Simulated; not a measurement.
# The hydrogen interstitial H_i (8-fold void) in SiO2 (P3_221) at charge −1, part 2 of 3

Wanted: the geometry of H_i (8-fold void) at charge −1 in SiO2 (P3_221), and the states that it brings. We take a cell of 72 host atoms with 1 H put in.

Plane-wave PAW DFT, PBEsol and r2SCAN; relaxation and single points of a defect supercell at fixed charge in a uniform background.

So far. Step 2 (Relaxation, PBEsol): Among the atoms that came to bonding distance: Si11–H73 1.53 Å (from 2.48).

### 3. Single point on the relaxed structure

Level of this step: plane-wave PAW DFT, PBEsol; single point of a charged defect supercell on the structure relaxed with PBEsol; PAW set soft_1.

Defect states can disperse in a cell of this size, so the energy is taken again at a 2×2×2 shifted mesh, on the relaxed structure. This run also reports how far each state near the gap is spread.

The sampling is now a 2×2×2 shifted mesh.

File qm1.point/input.yaml:

```yaml
crystal:
  checkpoint: "../qm1.relax.run"
  host: checkpoint
total_charge: -1
basis:
  ecutwfc: 420
  xc_grid: 2
hamiltonian:
  xc: pbesol
  pseudopotentials: { kind: paw, paw: { folder: soft_1 }, xc_functional: pbe }
kpoints:
  mp_grid: { grid: [2, 2, 2], shift: [0.5, 0.5, 0.5] }
scf:
  occupations: { method: fermi_dirac, width: 0.01 }
  max_iter: 60
output:
  forces: true
  eigenvalues: true
  charged_corrections:
    epsilon: [2.49, 2.49, 2.52]
    static_epsilon: [4.63, 4.63, 4.85]
    defect_position: [1.0, 0.173757, 0.416667]
  eigenstates: { localisation: true }
  populations: true
  band_densities: [{ bands: [v1, v1] }, { bands: [c1, c1] }]
  write_density: true
  write_potential: true
  volumetric_format: npy
checkpoint:
  read: "../qm1.relax.run"
  write: "../qm1.point.run"
  compress: false
  write_wavefunctions: false
  write_every: 100000
```

On the command line:

```sh
$ dft run input.yaml --threads 4 --pin off --max-ram 7536MiB --backend cpu --events-out ev --progress --plain --runs-dir out
```

Numbers of over 12 decimals in the logs are rounded to 6 here.

The log of the run:

```text
[...]
crystal.checkpoint: the structure is that of <dir>, a `relax` run, at its step 13: its result, under pbesol at a charge of -1 e; 73 atoms read, 0 with a starting moment; crystal.structure_sha256 for this input is
[...]
Crystal: 73 atoms, lattice volume = 923.038 Å³
Basis set: ecut = 420 eV, 18049 PW (Γ), exchange–correlation on 144×144×150 points (8 copies of the dense FFT grid, shifted against one another)
Bands: 266, of which v1, the nominal top of the filled ones, is band 193 counted from 1 (192 counted from 0)
Symmetry: 1 space group operations
[...]
k-points: 4 of 8 (time reversal used)
[...]
Stability of the state it starts from, as read at its close in the unpolarized treatment: not read negative (Ritz values of 1 − χ₀K, real part plus size of imaginary part, from 1.0 to 1.3, by its mixing steps under no symmetry)
[...]
iter 1 solved again at ethr=4.22e-7 eV; its pass at ethr=3.10e-3 eV (dr2=1.63e-3 eV) is discarded
[...]
SCF iter   5: F=-41926.884751 eV  HF=-41926.884751 eV  |F-HF|=2.40e-8  |Δ(HF+E_count)|=   1.16e-7  Δρ=2.75e-6  dr2=5.29e-8  ethr=2.59e-11  ⟨swp⟩=13.5  Hψ=8335  notcnv=0
SCF 1 converged in 5 iterations: F = -41926.884751 eV  dr2 = 5.29e-8
[...]
SCF converged after 5 iterations
Free energy (F): -41926.884751 eV
[...]
Internal energy: -41926.884751 eV  (E = F + TS)
E sigma→0 (E₀):  -41926.884751 eV
Fermi energy:    6.431128 eV
[...]
--- Forces (eV/Å), atoms counted from 1 ---
  atom   1  Si    -0.01324399    -0.00522168    -0.01250496
  atom   2  Si     0.00070725    -0.00700505     0.00231159
  [... 1 atom left out ...]
  atom   4  O     -0.01279810     0.00977789    -0.00927702
  [... 2 atoms left out ...]
  atom   7  O     -0.00988426     0.00618869     0.01179803
  [... 3 atoms left out ...]
  atom  11  Si     0.02350716     0.00194813     0.01154709
  [... 3 atoms left out ...]
  atom  15  O     -0.00043954     0.00241449    -0.01845229
  [... 23 atoms left out ...]
  atom  39  Si    -0.00835850     0.00554337    -0.00369505
  [... 3 atoms left out ...]
  atom  43  O      0.00126827    -0.00365302     0.00400068
  [... 1 atom left out ...]
  atom  45  O      0.00840615     0.00133671     0.00189379
  [... 7 atoms left out ...]
  atom  53  O      0.01074554    -0.00149425     0.00122768
  [... 5 atoms left out ...]
  atom  59  O      0.00505532     0.00999860    -0.00530669
  [... 13 atoms left out ...]
  atom  73  H      0.00136791    -0.00723650     0.00624356
  max |Σ_I F_I| component: 4.33e-5 eV/Å
[...]
F Makov-Payne    = n/a  (the rows are of the electrons' constant alone; dft place-levels tells what screens the charge)
[...]
--- Band table (eV) ---
[...]
[... further k-points left out ...]
--- Löwdin populations: 73 sites ---
  site symbol       q [e]
     0     Si      2.3017
     1     Si      2.3029
  [... 1 atom left out ...]
     3      O      6.7391
  [... 2 atoms left out ...]
     6      O      6.7525
  [... 3 atoms left out ...]
    10     Si      2.5764
  [... 3 atoms left out ...]
    14      O      6.7474
  [... 23 atoms left out ...]
    38     Si      2.3026
  [... 3 atoms left out ...]
    42      O      6.7461
  [... 1 atom left out ...]
    44      O      6.7427
  [... 7 atoms left out ...]
    52      O      6.7409
  [... 5 atoms left out ...]
    58      O      6.7412
  [... 13 atoms left out ...]
    72      H      1.2455
  spilling = 0.013829 (of n_electrons = 386.000000)
--- Band densities, each state counted as filled ---
  window                                       electrons  max residual (eV)  cut levels
  bands: [v1, v1]                               2.000000             3.0e-9           0
  bands: [c1, c1]                               2.000000             2.5e-4           0
```

Run time: 88 s. Hardware: 4 threads of Arm Neoverse V1, shared host; peak memory 4.3 GiB.

Under PBEsol at a 2×2×2 shifted mesh the largest force component on this structure is 0.02 eV/Å.

States next to the filling edge at the first k-point, on the run's own zero (eigenstates.tsv). The participation number counts the atoms that a state is spread over, of 73; bands count from 0.

```csv
spin,band,energy (eV),occupation,participation,largest share on,share
both,187,2.143,2.00,37.5,O54,0.07
both,188,2.189,2.00,21.6,O51,0.13
both,189,2.471,2.00,6.4,O5,0.32
both,190,2.705,2.00,3.5,O17,0.51
both,191,3.036,2.00,3.1,O17,0.53
both,192,4.434,2.00,3.6,H73,0.48
both,193,8.807,0.00,63.8,O60,0.03
both,194,9.435,0.00,54.7,O32,0.03
both,195,9.511,0.00,53.0,O14,0.04
both,196,9.711,0.00,53.8,O70,0.04
both,197,10.115,0.00,54.5,O51,0.03
```

Under PBEsol at the first k-point of a 2×2×2 shifted mesh, the highest filled state is spread over 4 of 73 atoms, and the lowest empty one, 4.37 eV above it, is spread over 64 of 73 atoms.

Löwdin populations of the atoms near the centre, and their excess over far atoms of the same element, which can also hold differences between inequivalent host sites (the log counts sites from 0):

```csv
atom,distance from the centre (Å),electrons,excess
H73,0.59,1.245,-
Si11,2.07,2.576,0.271
O59,2.33,6.741,-0.005
O45,2.34,6.743,-0.003
Si39,2.42,2.303,-0.003
O7,2.45,6.753,0.007
O4,2.49,6.739,-0.007
O53,2.54,6.741,-0.005
```

Smooth density of the highest filled band in the ab plane at fractional z = 0.417, through the centre, with atoms of O and H within 0.45 Å of it.

Ten steps, logarithmic in the rise over the least value, from '_' (0.00 Å⁻³) to '@' (0.70 Å⁻³), each cell a mean:
```
________________....________________________....________
____________________________________________....________
________________________________________....____________
________________________________________________________
________________________________________________________
________________________________________________________
________________________________________________________
________________________________________________________
________________________________________________________
____________________......______________________________
__________________::----::..____________________________
__________________++**==::..____________________________
____________::--==####==..______________________________
__________..==####++--..________________________________
______..__..==**++______________________________________
..::------....::..______________________________________
--==******==::________________________________________..
++##%%%%##++::______________________________________..--
##@@@@%%**--..____....____________________________..::==
##%%%%**----==::--::..____________________________..--++
****++::--**++====::..__________________________..::--++
----....==++::----::______________________________..::--
..____..::....::..__________________________________....
________________________________________________________
```
Columns run along a (9.9 Å), rows up along b (9.9 Å). Atoms in or near the plane, at fractional coordinates: O at (0.31, 0.44), O at (0.22, 0.14), O at (0.30, 0.93), O at (0.20, 0.64), O at (0.80, 0.43), O at (0.71, 0.14), O at (0.79, 0.92), O at (0.71, 0.63), H at (0.06, 0.22).

Smooth density of the lowest empty band in the ab plane at fractional z = 0.417, through the centre, with atoms of O and H within 0.45 Å of it.

Ten steps, logarithmic in the rise over the least value, from '_' (0.01 × 1e-2 Å⁻³) to '@' (2.45 × 1e-2 Å⁻³), each cell a mean:
```
----========--::++**==..::--======++++++====**++....::--
======++++==::##@@##--::--======++++++==++@@@@**::::--==
======++==::==##%%++::--======++++++==..##@@@@==--======
==========::..--::::==++======++++++--..==++--==++++++==
==========--::::--==++++======++++++==------++****++++==
==++++++====::::--==++++====++++++++++++++==++++++++++==
++++++====::----..--======++++++++++++==----::--++++++++
++====--::**%%##::--======++++++++++--++####----++++++++
====--..++%%@@**..--==============::==%%@@%%::==++++++++
==--::..++**++::::----------==----..++%%##==--++++++====
----..__......::::......::::----::__::--::======--------
----::::------..--**++..__::----------==++==::--::..::--
--------====::==%%%%**..__::----==++++++--==%%##==__::--
----------::..++##**--__..::--====++++==--%%@@##--..----
--::::::::____::::......::::--====++==::==%%##==::------
::......::::......::::::::::--========::..--::--====----
....--====--::::::::::::::::--==========----==++====--::
..==****++==....::::....::----======++====----====--::..
==**##**++::..::..____..::--==========------..::----::::
==**++==::__::==--__..::----======--::++####--..----::::
----::..__::++++::__::------==----..==%%@@##::--====--::
....____..==++--__::------------::__++%%##==--++====--::
................::::::::--------::__::----==++====--::::
::::::--------::........::----------====++==--::..::::::
```
Columns run along a (9.9 Å), rows up along b (9.9 Å). Atoms in or near the plane, at fractional coordinates: O at (0.31, 0.44), O at (0.22, 0.14), O at (0.30, 0.93), O at (0.20, 0.64), O at (0.80, 0.43), O at (0.71, 0.14), O at (0.79, 0.92), O at (0.71, 0.63), H at (0.06, 0.22).

Valence density in the ab plane at fractional z = 0.417, through the centre, with atoms of O and H within 0.45 Å of it. It is the smooth field of the valence electrons, not physical close to the nuclei.

Ten steps, logarithmic in the rise over the least value, from '_' (0.0 e/Å³) to '@' (6.4 e/Å³), each cell a mean:
```
______..::--==**%%%%##==::________..::--==**%%%%**--..__
______..::--++%%@@@@**--..________..::==**%%@@%%++--..__
______..::==**%%%%**==::__________..::==##%%%%**==..____
______..::--++**++==::..__________..::==++**++==::..____
________..::--==--::....____________..--====--::....____
________..::======--....____________..::--====--....____
______..--++****++--..____________..::==++**++--..______
____..::++%%%%##++--..____________::==##%%##++--..______
____::==##@@@@##==::..__________..--**@@@@##++::..______
____::++##%%##++--::::....______::==##%%%%**--::....____
__..::==++++==----====--::______::==++**++==------::..__
____..::------==**##**==::______..::------==++**++==::__
____....::--++##@@@@%%++::________..::--==**%%%%##==::__
______..::--**%%@@@@**--..________..::--**%%@@@@**--..__
______..::--**##%%**==..__________..::==**%%%%**==::____
____..::::--++++++--::..__________..::--++++++==::..____
__..::------------::....____________..::--==--::..______
::--++====----==--::....____________..::--====--..______
--++**++====++**++--::____________..::==****++--..____..
--========**%%%%**--..____________::==##@@%%**--..__..::
::::::--++%%@@%%++--..__________..==##@@@@%%++--..__....
......--++####**==::....________::==##@@%%**==::........
____..--==++++==------::..______::==++**++==----::::..__
____..::------==++**++==::______..::------==++++==--..__
```
Columns run along a (9.9 Å), rows up along b (9.9 Å). Atoms in or near the plane, at fractional coordinates: O at (0.31, 0.44), O at (0.22, 0.14), O at (0.30, 0.93), O at (0.20, 0.64), O at (0.80, 0.43), O at (0.71, 0.14), O at (0.79, 0.92), O at (0.71, 0.63), H at (0.06, 0.22).

### 4. Single point, r2SCAN

r2SCAN on the same structure is run to see how far the result rests on the functional, though not on the errors that semilocal functionals share; the sampling changes too, to one point at (¼, ¼, ¼), so differences hold both changes. This run also reports how far each state near the gap is spread.

The sampling is now one point at (¼, ¼, ¼).

File qm1.r2scan/input.yaml:

```yaml
crystal:
  checkpoint: "../qm1.relax.run"
  host: checkpoint
total_charge: -1
basis:
  ecutwfc: 500
  xc_grid: 2
hamiltonian:
  xc: r2scan
  pseudopotentials: { kind: paw, paw: { folder: soft_1 } }
kpoints:
  mp_grid: { grid: [1, 1, 1], shift: [0.25, 0.25, 0.25] }
scf:
  occupations: { method: fermi_dirac, width: 0.01 }
  max_iter: 60
output:
  forces: true
  eigenvalues: true
  charged_corrections:
    epsilon: [2.49, 2.49, 2.52]
    static_epsilon: [4.63, 4.63, 4.85]
    defect_position: [1.0, 0.173757, 0.416667]
  eigenstates: { localisation: true }
  populations: true
  band_densities: [{ bands: [v1, v1] }, { bands: [c1, c1] }]
  write_density: true
  write_potential: true
  volumetric_format: npy
  elf: true
checkpoint:
  write: "../qm1.r2scan.run"
  compress: false
  write_wavefunctions: false
  write_every: 100000
```

The log of the run:

```text
[...]
Crystal: 73 atoms, lattice volume = 923.038 Å³
Basis set: ecut = 500 eV, 23415 PW (Γ), exchange–correlation on 150×150×160 points (8 copies of the dense FFT grid, shifted against one another)
Bands: 266, of which v1, the nominal top of the filled ones, is band 193 counted from 1 (192 counted from 0)
Symmetry: 1 space group operations
[...]
k-points: 1
[...]
SCF iter   1: F=—  HF=-42755.786029 eV  |F-HF|=—  |Δ(HF+E_count)|=         —  Δρ=1.24e-1  dr2=1.31e2  dr2_τ=1.54e1  ethr=3.10e-3  ⟨swp⟩=6.0  Hψ=1186  notcnv=0  defer=28
[...]
SCF iter  10: F=-42730.310665 eV  HF=-42730.310665 eV  |F-HF|=1.42e-8  |Δ(HF+E_count)|=   1.57e-7  Δρ=1.61e-6  dr2=2.23e-8  dr2_τ=1.81e-9  ethr=2.59e-11  ⟨swp⟩=23.0  Hψ=2637  notcnv=0
SCF 1 converged in 10 iterations: F = -42730.310665 eV  dr2 = 2.23e-8
[...]
SCF converged after 10 iterations
Free energy (F): -42730.310665 eV
[...]
atom  73  H      0.24424660     0.04958103     0.11179278
  max |Σ_I F_I| component: 1.94e-3 eV/Å
[...]
--- Band table (eV) ---
[...]
--- Löwdin populations: 73 sites ---
  site symbol       q [e]
     0     Si      2.2063
     1     Si      2.2085
  [... 1 atom left out ...]
     3      O      6.7878
[...]
6      O      6.8012
[...]
10     Si      2.4745
[...]
14      O      6.7956
[...]
38     Si      2.2062
  [... 3 atoms left out ...]
    42      O      6.7950
  [... 1 atom left out ...]
    44      O      6.7918
  [... 7 atoms left out ...]
    52      O      6.7896
  [... 5 atoms left out ...]
    58      O      6.7901
  [... 13 atoms left out ...]
    72      H      1.2742
  spilling = 0.013626 (of n_electrons = 386.000000)
--- Band densities, each state counted as filled ---
  window                                       electrons  max residual (eV)  cut levels
  bands: [v1, v1]                               2.000000            8.7e-10           0
  bands: [c1, c1]                               2.000000             2.6e-4           0
[key lines of the parts left out:]
Fermi energy:    6.673283 eV
```

Wall time 42 s (4 threads); peak memory 2.1 GiB; 2.7 min of CPU time.

Under r2SCAN at one point at (¼, ¼, ¼) the largest force component on this structure is 0.26 eV/Å, so it isn't at rest in these settings.

Under r2SCAN at one point at (¼, ¼, ¼), the highest filled state is spread over 3 of 73 atoms, and the lowest empty one, 5.08 eV above it, is spread over 63 of 73 atoms.

Smooth density of the highest filled band in the ab plane at fractional z = 0.417, through the centre, with atoms of O and H within 0.45 Å of it.

Values in Å⁻³, 13 rows by 16 columns, each cell a mean:
```
0.00 0.00 0.00 0.00 0.00 0.00 0.00 0.00 0.00 0.00 0.00 0.00 0.00 0.01 0.00 0.00
0.00 0.00 0.00 0.00 0.00 0.00 0.00 0.00 0.00 0.00 0.00 0.00 0.00 0.00 0.00 0.00
0.00 0.00 0.00 0.00 0.00 0.00 0.00 0.00 0.00 0.00 0.00 0.00 0.00 0.00 0.00 0.00
0.00 0.00 0.00 0.00 0.00 0.00 0.00 0.00 0.00 0.00 0.00 0.00 0.00 0.00 0.00 0.00
0.00 0.00 0.00 0.00 0.00 0.00 0.00 0.00 0.00 0.00 0.00 0.00 0.00 0.00 0.00 0.00
0.00 0.00 0.00 0.00 0.00 0.01 0.02 0.01 0.00 0.00 0.00 0.00 0.00 0.00 0.00 0.00
0.00 0.00 0.00 0.00 0.02 0.15 0.07 0.01 0.00 0.00 0.00 0.00 0.00 0.00 0.00 0.00
0.00 0.00 0.00 0.04 0.19 0.05 0.01 0.00 0.00 0.00 0.00 0.00 0.00 0.00 0.00 0.00
0.01 0.04 0.05 0.01 0.01 0.00 0.00 0.00 0.00 0.00 0.00 0.00 0.00 0.00 0.00 0.00
0.17 0.45 0.22 0.03 0.00 0.00 0.00 0.00 0.00 0.00 0.00 0.00 0.00 0.00 0.00 0.02
0.34 0.38 0.08 0.05 0.02 0.01 0.00 0.00 0.00 0.00 0.00 0.00 0.00 0.00 0.01 0.06
0.06 0.02 0.04 0.06 0.03 0.01 0.00 0.00 0.00 0.00 0.00 0.00 0.00 0.00 0.01 0.03
0.00 0.00 0.01 0.00 0.01 0.00 0.00 0.00 0.00 0.00 0.00 0.00 0.00 0.00 0.00 0.00
```
Columns run along a (9.9 Å), rows up along b (9.9 Å). Atoms in or near the plane, at fractional coordinates: O at (0.31, 0.44), O at (0.22, 0.14), O at (0.30, 0.93), O at (0.20, 0.64), O at (0.80, 0.43), O at (0.71, 0.14), O at (0.79, 0.92), O at (0.71, 0.63), H at (0.06, 0.22).

(Part 2 of 3 ends here.)

[Logs are printed without paths, hosts, clocks, repeated set-up lines and the standing remarks that a program may print on its own settings, such as how far it seeks lower states.]

[Hosts, paths, dates, database ids (printed as entryN), source tags and the programs' standing remarks are cut or masked in the printed files.]

[A defect's name tells the site on which it was built; relaxed atoms can leave that site.]

[For some hosts the program warned that the k-mesh of the response run may be too coarse for force constants and the static dielectric constant; such warnings are not shown here.]
